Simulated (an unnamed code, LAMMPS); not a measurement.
# A ladder of settings on Zn2+ PF6- in diethyl carbonate and dimethoxyethane at 400 K (128 atoms)

Aim: see how far forces, energy, pressure and gap of Zn2+ PF6- in diethyl carbonate and dimethoxyethane at 400 K (128 atoms) move when the settings change, and what each change costs. A setting counts as converged where the r.m.s. difference of forces stays under 1 % of the r.m.s. force.

Method: Kohn-Sham DFT, PBE+D3(BJ), PAW (set soft_2), plane waves, in the unnamed code.

### Step 1. The structure

The cell holds 128 atoms: 25 C, 13 O, 60 H, 4 P, 24 F and 2 Zn. Cell: a = 11.437 Å, b = 11.437 Å, c = 11.437 Å, α = 90.0°, β = 90.0°, γ = 90.0°. 1 diethyl carbonate, 5 dimethoxyethane, 2 Zn2+, 4 PF6- placed at random, at 1.42 g/cm³; overlaps pushed apart, then 10 ps at 550 K with stiff harmonic cages for PF6 and BF4 with UFF radii; divalent ions of Li, Roberts, Chakravorty and Merz (J. Chem. Theory Comput. 9, 2733 (2013)); MMFF94 bonds, angles, torsions, charges and radii (Halgren, J. Comput. Chem. 17, 490 (1996)) in harmonic and 12-6 forms; charges of ions scaled by 0.8. Snapshot after 30 ps at 400 K and fixed volume.

Before any run, some limits are plain. The network of contacts between molecules at the start is that of the classical potential that made the cell, and needn't be the one that DFT or experiment would give. The density was typed from a rule of thumb and may lie off the real one at this temperature. The Brillouin zone is sampled at Γ only, in a cell whose shortest periodic width is 11 Å.

### Step 2. How the cell was made

A classical potential supplies the starting structure, since it reaches far longer times than DFT.

This step: classical MD, stiff harmonic cages for PF6 and BF4 with UFF radii; divalent ions of Li, Roberts, Chakravorty and Merz (J. Chem. Theory Comput. 9, 2733 (2013)); MMFF94 bonds, angles, torsions, charges and radii (Halgren, J. Comput. Chem. 17, 490 (1996)) in harmonic and 12-6 forms; charges of ions scaled by 0.8 (LAMMPS 22 Jul 2025 - Update 4).

in.lmp reads:

```
# Zn2+ PF6- in diethyl carbonate and dimethoxyethane
units real
atom_style full
boundary p p p
bond_style harmonic
angle_style harmonic
dihedral_style opls
improper_style harmonic
special_bonds lj 0 0 0.5 coul 0 0 0.75
read_data data.lmp
neigh_modify delay 0 every 1 check yes one 4000
comm_modify cutoff 12.0
timestep 0.5
thermo_style custom step time temp pe press density
thermo_modify norm yes
# push overlapping molecules apart
pair_style soft 2.6
pair_coeff * * 0.0
variable a equal ramp(1,60)
fix ad all adapt 1 pair soft a * * v_a
velocity all create 550 744693 mom yes dist gaussian
fix lim all nve/limit 0.03
fix lan all langevin 550 550 50 744694 zero yes
thermo 1000
run 3000 post no
unfix ad
pair_style lj/cut/coul/long 9.0
pair_modify mix arithmetic tail yes
pair_coeff 1 1 0.0678 3.3680   # C
pair_coeff 2 2 0.0763 3.0430   # O
pair_coeff 3 3 0.0678 3.4070   # C
pair_coeff 4 4 0.0763 2.9870   # O
pair_coeff 5 5 0.0216 2.5400   # H
pair_coeff 6 6 0.3050 3.6946   # P
# [... 20 lines left out ...]
compute msd all msd com yes
thermo 7500
fix md all nvt temp 400 400 100
run 30000 post no
print "== T400: mean square displacement over the hold $(c_msd[4]:%.2f) A^2"
unfix md
uncompute msd
write_dump all custom T400.dump id type xs ys zs modify sort id
```

On the command line:

```
> lmp -in in.lmp -log none -nocite
```

Numbers of over 12 decimals in the logs are rounded to 6 here.

Log:

```text
LAMMPS (22 Jul 2025 - Update 4)
Reading data file ...
  orthogonal box = (0 0 0) to (11.43715 11.43715 11.43715)
  128 atoms
  orthogonal box = (0 0 0) to (11.43715 11.43715 11.43715)
  164 bonds
  159 angles
  133 dihedrals
  1 impropers
WARNING: Bond/angle/dihedral extent > half of periodic box length
   Step          Time           Temp          PotEng         Press         Density
         0   0              550            0.4935491      2339.0012      1.4199988
      1000   500            447.5941       1.9352428      16541.063      1.4199988
      2000   1000           475.59922      1.8751112      16046.375      1.4199988
[... 46 lines left out ...]
WARNING: Bond/angle/dihedral extent > half of periodic box length
   Step          Time           Temp          PotEng         Press         Density
[... 2 lines left out ...]
     30000   29000          430.06123     -4.490681       5496.7267      1.4199988
     37500   36500          417.67391     -4.6237271      992.75668      1.4199988
     45000   44000          377.57366     -4.8550169      361.41631      1.4199988
     47000   46000          386.9461      -4.7818357      2331.9021      1.4199988
WARNING: Bond/angle/dihedral extent > half of periodic box length
== T400: mean square displacement over the hold 16.28 A^2
```

The input also reads data.lmp (atoms, bonds and types; not printed here).

### Step 3. Plane-wave single point

The first run fixes the reference, at a cutoff of 420 eV.

input.yaml reads:

```yaml
crystal:
  lattice:
    - [11.43715, 0.0, 0.0]
    - [0.0, 11.43715, 0.0]
    - [0.0, 0.0, 11.43715]
  atoms:
    - { symbol: C, position: [0.72412, 0.85278, 0.77759] }
    - { symbol: C, position: [0.63972, 0.80322, 0.69312] }
    - { symbol: O, position: [0.70943, 0.71846, 0.62713] }
    - { symbol: C, position: [0.64289, 0.63922, 0.56412] }
    - { symbol: O, position: [0.69422, 0.56264, 0.50689] }
    - { symbol: O, position: [0.52776, 0.67249, 0.5466] }
    - { symbol: C, position: [0.47165, 0.61853, 0.45386] }
    - { symbol: C, position: [0.52385, 0.66836, 0.3409] }
    - { symbol: H, position: [0.81858, 0.86969, 0.74706] }
    - { symbol: H, position: [0.68324, 0.93446, 0.8028] }
    - { symbol: H, position: [0.72699, 0.80793, 0.86178] }
    - { symbol: H, position: [0.60871, 0.87179, 0.62992] }
    - { symbol: H, position: [0.5701, 0.76155, 0.74177] }
    - { symbol: H, position: [0.37083, 0.61271, 0.45321] }
    - { symbol: H, position: [0.50322, 0.52756, 0.45237] }
    - { symbol: H, position: [0.61622, 0.64833, 0.33056] }
    - { symbol: H, position: [0.49203, 0.61179, 0.26892] }
    - { symbol: H, position: [0.4988, 0.75573, 0.31419] }
    - { symbol: C, position: [0.59957, 0.2663, 0.51126] }
    - { symbol: O, position: [0.68335, 0.33254, 0.4377] }
    - { symbol: C, position: [0.66133, 0.30097, 0.32035] }
    - { symbol: C, position: [0.71428, 0.39817, 0.25045] }
    - { symbol: O, position: [0.80099, 0.46063, 0.31327] }
    - { symbol: C, position: [0.87719, 0.52321, 0.23314] }
    - { symbol: H, position: [0.55479, 0.20272, 0.45424] }
    - { symbol: H, position: [0.53786, 0.3276, 0.55939] }
    - { symbol: H, position: [0.64187, 0.21606, 0.58207] }
    - { symbol: H, position: [0.56677, 0.2962, 0.30034] }
    - { symbol: H, position: [0.69588, 0.21682, 0.30342] }
    - { symbol: H, position: [0.64312, 0.45709, 0.22319] }
    - { symbol: H, position: [0.75539, 0.35992, 0.17145] }
    - { symbol: H, position: [0.92364, 0.59153, 0.27575] }
    [... 90 atom lines left out ...]
    - { symbol: F, position: [0.71158, 0.31487, 0.93475] }
    - { symbol: F, position: [0.76276, 0.22975, 0.75197] }
    - { symbol: F, position: [0.86409, 0.38096, 0.82151] }
    - { symbol: F, position: [0.74318, 0.40941, 0.67461] }
    - { symbol: Zn, position: [0.22199, 0.93421, 0.97449] }
    - { symbol: Zn, position: [0.80062, 0.44579, 0.4894] }
kpoints:
  mp_grid: { grid: [1, 1, 1] }
hamiltonian:
  xc: pbe
  dispersion: d3bj
scf:
  occupations: { method: fixed }
output:
  forces: true
  stress: true
  populations: true
  dos:
    method: { smearing: { sigma: 0.15 } }
    de: 0.1
    projected: { site_lists: { C: [C], F: [F], H: [H], O: [O], P: [P] } }
  eigenvalues: true
  write_density: true
  write_potential: true
  volumetric_format: npy
```

On the command line:

```
> dft run input.yaml --threads 4 --pin off --max-ram 8192MiB --backend cpu --events-out ev --progress --plain --runs-dir out
```

Log:

```text
Engine: dft, aarch64-unknown-linux-gnu
Pseudopotentials: kind: paw
Pseudopotential: C, paw, valence charge 4, recommended cutoff 420 eV (normal), C.paw
Pseudopotential: O, paw, valence charge 6, recommended cutoff 420 eV (normal), O.paw
Pseudopotential: H, paw, valence charge 1, recommended cutoff 420 eV (normal), H.paw
Pseudopotential: P, paw, valence charge 5, recommended cutoff 420 eV (normal), P.paw
Pseudopotential: F, paw, valence charge 7, recommended cutoff 420 eV (normal), F.paw
Pseudopotential: Zn, paw, valence charge 12, recommended cutoff 420 eV (normal), Zn.paw
[... 5 lines on functional and potentials left out ...]
Crystal: 128 atoms, lattice volume = 1496.075 Å³
Basis set: ecut = 420 eV, 29279 PW (Γ), exchange–correlation on 160×160×160 points (8 copies of the dense FFT grid, shifted against one another)
Bands: 353, of which v1, the nominal top of the filled ones, is band 225 counted from 1 (224 counted from 0)
Symmetry: 1 space group operations
Space group: P1 (ITA 1), of the structure as read, at distance tolerance 1.1e-4 Å
k-points: 1
[... 13 lines on functional and potentials left out ...]
Initial density: superposition of atomic densities (neutral atoms: chi_scale 0, normalization atom), corrected by the library's trained network
Initial wavefunctions: pseudopotential atomic-orbital guess
Functional: x = pbe(κ = 0.804, μ = 0.219515), c = pbe(β = 0.066725)
SCF iter   1: F=—  HF=-43672.637762 eV  |F-HF|=—  |Δ(HF+E_count)|=         —  Δρ=5.13e-3  dr2=6.28e-1  ethr=1.77e-3  ⟨swp⟩=5.0  Hψ=1364  notcnv=0  defer=125
preconditioner: auto → Resta (q_TF=auto, 2.233 Å⁻¹)  ε∞=2.4  [insulator: Δε(μ)=3.783 eV  Ē_g=17.280 eV  n_scr=256 (ndim 8)  ℏωp=20.3 eV  f_vac=0.347  ε∞_Penn≈2.4]
SCF iter   2: F=—  HF=-43672.487772 eV  |F-HF|=—  |Δ(HF+E_count)|=   1.50e-1  Δρ=2.59e-3  dr2=1.54e-1  ethr=1.40e-4  ⟨swp⟩=3.0  Hψ=445  notcnv=0  defer=126
SCF iter   3: F=—  HF=-43672.454379 eV  |F-HF|=—  |Δ(HF+E_count)|=   3.34e-2  Δρ=1.43e-3  dr2=3.80e-2  ethr=3.43e-5  ⟨swp⟩=3.0  Hψ=422  notcnv=0  defer=126
SCF iter   4: F=—  HF=-43672.444010 eV  |F-HF|=—  |Δ(HF+E_count)|=   1.04e-2  Δρ=5.75e-4  dr2=5.50e-3  ethr=8.44e-6  ⟨swp⟩=3.0  Hψ=442  notcnv=0  defer=126
SCF iter   5: F=—  HF=-43672.442620 eV  |F-HF|=—  |Δ(HF+E_count)|=   1.39e-3  Δρ=2.48e-4  dr2=8.76e-4  ethr=1.22e-6  ⟨swp⟩=3.0  Hψ=625  notcnv=0  defer=126
SCF iter   6: F=—  HF=-43672.442433 eV  |F-HF|=—  |Δ(HF+E_count)|=   1.87e-4  Δρ=1.08e-4  dr2=1.43e-4  ethr=1.95e-7  ⟨swp⟩=3.0  Hψ=456  notcnv=0  defer=126
SCF iter   7: F=—  HF=-43672.442422 eV  |F-HF|=—  |Δ(HF+E_count)|=   1.07e-5  Δρ=3.00e-5  dr2=1.46e-5  ethr=3.18e-8  ⟨swp⟩=3.0  Hψ=467  notcnv=0  defer=126
SCF iter   8: F=—  HF=-43672.442428 eV  |F-HF|=—  |Δ(HF+E_count)|=   6.39e-6  Δρ=1.45e-5  dr2=2.70e-6  ethr=3.25e-9  ⟨swp⟩=3.0  Hψ=602  notcnv=0  defer=125
SCF iter   9: F=—  HF=-43672.442428 eV  |F-HF|=—  |Δ(HF+E_count)|=   4.42e-8  Δρ=6.44e-6  dr2=5.22e-7  ethr=6.00e-10  ⟨swp⟩=3.0  Hψ=492  notcnv=0  defer=126
SCF iter  10: F=-43672.442428 eV  HF=-43672.442428 eV  |F-HF|=2.14e-8  |Δ(HF+E_count)|=   6.45e-8  Δρ=2.00e-6  dr2=6.09e-8  ethr=2.22e-11  ⟨swp⟩=26.0  Hψ=4023  notcnv=0
SCF 1 converged in 10 iterations: F = -43672.442428 eV  dr2 = 6.09e-8
  greatest PAW one-centre occupation: 0.994 electrons in one spin orbital (limit 2), on the Zn atom at site 126 (counted from 0), in its partial waves of l = 2
WARN: The input density's exchange-correlation potential varies sharply where the density is thin. Do not read a vacuum level from v_tot or v_xc, or from such a field of the output density. On a cell that repeats whose density bears no net charge and no dipole along the vacuum's axis use v_es (v_loc + v_h of the components); [...]
SCF converged after 10 iterations
Free energy (F): -43672.442428 eV
Harris-Foulkes:  -43672.442428 eV  (|F-HF|=2.14e-8)
Internal energy: -43672.442428 eV  (E = F + TS)
E sigma→0 (E₀):  -43672.442428 eV
Fermi energy:    -0.704629 eV
--- Per-component energies (eV) ---
  E_band       = -4022.882831
  E_kinetic    = 10990.016014
  E_local      = -56623.846253  (includes V_loc(G=0)·N_el)
  E_nonlocal   = 4532.768032
  E_hartree    = 23209.990692
  E_xc         = -5141.642860
  E_vxc        = -6218.154746  (∫ρ·V_xc dr)
  E_paw        = -15343.428481  (= ΣΔE_a)
  E_vpaw       = -3123.649203  (= ΣTr[D̂ρ^β])
  E_aug_tail   = -0.001395  (compensation charges beyond the density's cutoff)
  E_ewald      = -5289.918277
  E_disp       = -6.379900  (pairwise vdW)
  E_smearing   = -0.000000  (= −TS)
  E_closure    = -0.000000  (closes the sum)
  Σ components = -43672.442428   (vs F -43672.442428, Δ=0.00e0)
--- Forces (eV/Å), atoms counted from 1 ---
  atom   1  C      1.30973900     1.23287847     0.92277688
  atom   2  C      1.03356273     0.56875541    -0.97927245
  atom   3  O     -2.41991575    -2.27327246    -0.76870394
  atom   4  C      0.21166027     2.27049802    -1.04768169
  atom   5  O     -2.66849411     2.16433817     1.07427733
  atom   6  O      2.45291760     0.44590014     2.84646227
  atom   7  C     -0.41897648    -1.85938114    -2.74993146
  atom   8  C     -1.21516934    -1.37792396    -1.29486029
  atom   9  H     -1.60692524    -0.22080188     0.12472700
  atom  10  H      0.28954886     0.89953470     0.13969955
  atom  11  H      0.21619638    -0.63633767    -0.02980988
  atom  12  H     -0.03085268    -0.76602076     0.49590198
  atom  13  H     -0.59585312    -0.24878392    -0.28992776
  atom  14  H      1.76511288     0.77029977     0.73176955
[...]
atom 127  Zn     0.58748606    -0.15439593    -1.22543636
  atom 128  Zn    -1.45878437    -0.72654390    -0.20428931
  max |Σ_I F_I| component: 6.70e-5 eV/Å
--- Stress (GPa, compression-positive) ---
        3.191582      -1.388156       0.686058
       -1.388156       3.729934       0.096519
        0.686058       0.096519       4.707594
  P = ⅓ Tr σ = 3.8764 GPa (38.764 kbar)
--- Band table (eV) ---
  k-point 0: bands = ["-26.7955", "-26.2291", "-26.1135", "-26.1019", [... 337 levels ...], "11.1677", "11.2107", "11.2305", "11.2563", "11.2775", "11.2966", "11.3268", "11.3907", "11.4550", "11.4845", "11.5232", "11.5559"]
--- Löwdin populations: 128 sites ---
  site symbol       q [e]
     0      C      4.4488
     1      C      4.0403
     2      O      6.2558
[...]
127     Zn     10.4329
  spilling = 0.012112 (of n_electrons = 450.000000)
```

The job ended after 22 s (4 threads of Arm Neoverse V2, shared host; peak memory 1.9 GiB).

The program notes that the exchange-correlation potential is rough where the density is thin.

The run gave:

```yaml
free_energy: -43672.4424 eV
free_energy_per_atom: -341.1910 eV/atom
scf_cycles: 10
pressure: 3.876 GPa
r_m_s_force_component: 1.133 eV/Å
longest_force: 5.198 eV/Å
fermi_energy: -0.7046 eV
spacing_of_highest_filled_and_lowest_empty_level: 4.072 eV
spilling_of_the_projection: 0.01211
```

The r.m.s. force component of 1.1 eV/Å and the pressure of 3.9 GPa set the scale for the differences below.

### Step 4. Functional r2SCAN+D3(BJ) (500 eV)

The meta-GGA r2SCAN uses the kinetic energy density as well as the density and its gradient. Besides, the parameters of the dispersion term change with the functional and the cutoff goes from 420 to 500 eV.

This step: Kohn-Sham DFT, r2SCAN+D3(BJ), PAW (set soft_2), plane waves (unnamed code).

input.yaml, the sections that differ from step 3:

```yaml
hamiltonian:
  xc: r2scan
  dispersion: d3bj
output:
  forces: true
  stress: true
  populations: true
  dos:
    method: { smearing: { sigma: 0.1 } }
    de: 0.1
    projected: { site_lists: { C: [C], F: [F], H: [H], O: [O], P: [P] } }
  eigenvalues: true
# crystal, kpoints, scf: as in step 3
```

Log:

```text
Warning: the engine holds no damping parameters fitted to this dispersion correction and functional, so the run takes those fitted to r2scan beside the three-body term, which d3bj leaves out (hamiltonian.dispersion, under Limitations)
[...]
Crystal: 128 atoms, lattice volume = 1496.075 Å³
Basis set: ecut = 500 eV, 37993 PW (Γ), exchange–correlation on 360×360×360 points (64 copies of the dense FFT grid, shifted against one another)
Bands: 353, of which v1, the nominal top of the filled ones, is band 225 counted from 1 (224 counted from 0)
Symmetry: 1 space group operations
[...]
k-points: 1
[...]
SCF iter   1: F=—  HF=-43771.179057 eV  |F-HF|=—  |Δ(HF+E_count)|=         —  Δρ=8.39e-3  dr2=1.13e0  dr2_τ=8.42e0  ethr=1.77e-3  ⟨swp⟩=5.0  Hψ=1367  notcnv=0  defer=125
[...]
SCF iter  10: F=—  HF=-43770.513240 eV  |F-HF|=—  |Δ(HF+E_count)|=   1.59e-6  Δρ=3.21e-6  dr2=1.52e-7  dr2_τ=1.31e-8  ethr=2.17e-10  ⟨swp⟩=3.0  Hψ=439  notcnv=0  defer=126
SCF iter  11: F=-43770.513241 eV  HF=-43770.513241 eV  |F-HF|=7.08e-8  |Δ(HF+E_count)|=   3.90e-7  Δρ=1.19e-6  dr2=2.41e-8  dr2_τ=2.14e-9  ethr=2.22e-11  ⟨swp⟩=24.0  Hψ=2912  notcnv=0
SCF 1 converged in 11 iterations: F = -43770.513241 eV  dr2 = 2.41e-8
[...]
SCF converged after 11 iterations
Free energy (F): -43770.513241 eV
[...]
Internal energy: -43770.513241 eV  (E = F + TS)
E sigma→0 (E₀):  -43770.513241 eV
Fermi energy:    -1.107161 eV
[...]
Σ components = -43770.513241   (vs F -43770.513241, Δ=0.00e0)
--- Forces (eV/Å), atoms counted from 1 ---
  atom   1  C      1.31888956     1.34483210     1.06515040
  atom   2  C      0.96021699     0.61793655    -0.98016478
  atom   3  O     -2.80606713    -2.53170774    -0.92457432
  atom   4  C      0.35856458     2.28505507    -1.29308026
[...]
atom 128  Zn    -1.47252105    -0.76840528    -0.22082694
  max |Σ_I F_I| component: 7.19e-5 eV/Å
--- Stress (GPa, compression-positive) ---
        0.865187      -1.364059       0.692377
       -1.364059       1.520133      -0.003294
        0.692377      -0.003294       2.508327
  P = ⅓ Tr σ = 1.6312 GPa (16.312 kbar)
--- Band table (eV) ---
[...]
--- Löwdin populations: 128 sites ---
  site symbol       q [e]
     0      C      4.4428
     1      C      4.0213
     2      O      6.2786
[...]
127     Zn     10.4090
  spilling = 0.012138 (of n_electrons = 450.000000)
```

Wall time 58 s (4 threads); peak memory 4.3 GiB.

Notices of the run: dispersion damping borrowed.

Forces differ from the reference by 200 meV/Å r.m.s., 18 % of their size; the pressure by -2.2 GPa and the gap by +0.54 eV. It took 58 s and 11 cycles; the reference's time can't be set against it, since the two runs asked for unlike analyses.

(Part 1 of 3 ends here.)

[Logs are printed without paths, hosts, clocks, repeated set-up lines and the standing remarks that a program may print on its own settings, such as how far it seeks lower states.]

[Hosts, paths, dates, database ids (printed as entryN), source tags and the programs' standing remarks are cut or masked in the printed files.]

[The MMFF94 radii named for the starting cell were scaled by 0.96; in molecules described by MMFF94, hydrogen bound to N, O or S took a small fixed 12-6 site in their place.]
